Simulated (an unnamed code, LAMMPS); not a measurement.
# Settings and their price: rapidly quenched Fe37Si35Mg27 (at. %) (62 atoms)

Density of this cell: 3.14 g/cm³. The cell holds 62 atoms: 23 Fe, 22 Si and 17 Mg. Its edges and angles: a = 10.704 Å, b = 10.704 Å, c = 10.704 Å, α = 90.0°, β = 90.0°, γ = 90.0°. 62 atoms (23 Fe, 22 Si, 17 Mg) placed at random at 3.32 g/cm³, melted at 2000 K for 10 ps at fixed volume with the MEAM Al-Si-Mg-Cu-Fe potential (Jelinek et al., Phys. Rev. B 85, 245102 (2012)). Quenched from 2000 K to 300 K at 6 K/ps and zero pressure, held 5 ps.

Geometry: as in the input.

Reference run: Kohn-Sham DFT, PBE, PAW (set soft_2), plane waves (unnamed code), cutoff 420 eV, Γ point, fermi-dirac smearing of 0.05 eV, spin polarised, started with 23 parallel moments, ending at 43.2 μB in the cell.

```
r.m.s. force component                           : 0.5517 eV/Å
pressure                                         : -2.855 GPa
spacing of highest filled and lowest empty level : 0.0232 eV
SCF cycles                                       : 31
time                                             : 48 s on 8 threads of Arm Neoverse V2, shared host
```

Variants, in no order:
A. functional revPBE
B. norm-conserving potentials (1225 eV)
C. functional PBEsol

Q: Order the variants from the smallest to the largest r.m.s. change of the forces.

B, A, C.

```csv
variant,"Δ force, r.m.s. (meV/Å)",share of r.m.s. force (%)
B. norm-conserving potentials (1225 eV),6.34,1.15
A. functional revPBE,64.1,11.6
C. functional PBEsol,126,22.8
```

The run was spin polarised, started with 23 parallel moments, ending at 43.2 μB in the cell; that starting order needn't be the real material's, and it bears on forces, charges and levels.

[Logs are printed without paths, hosts, clocks, repeated set-up lines and the standing remarks that a program may print on its own settings, such as how far it seeks lower states.]

[Hosts, paths, dates, database ids (printed as entryN), source tags and the programs' standing remarks are cut or masked in the printed files.]
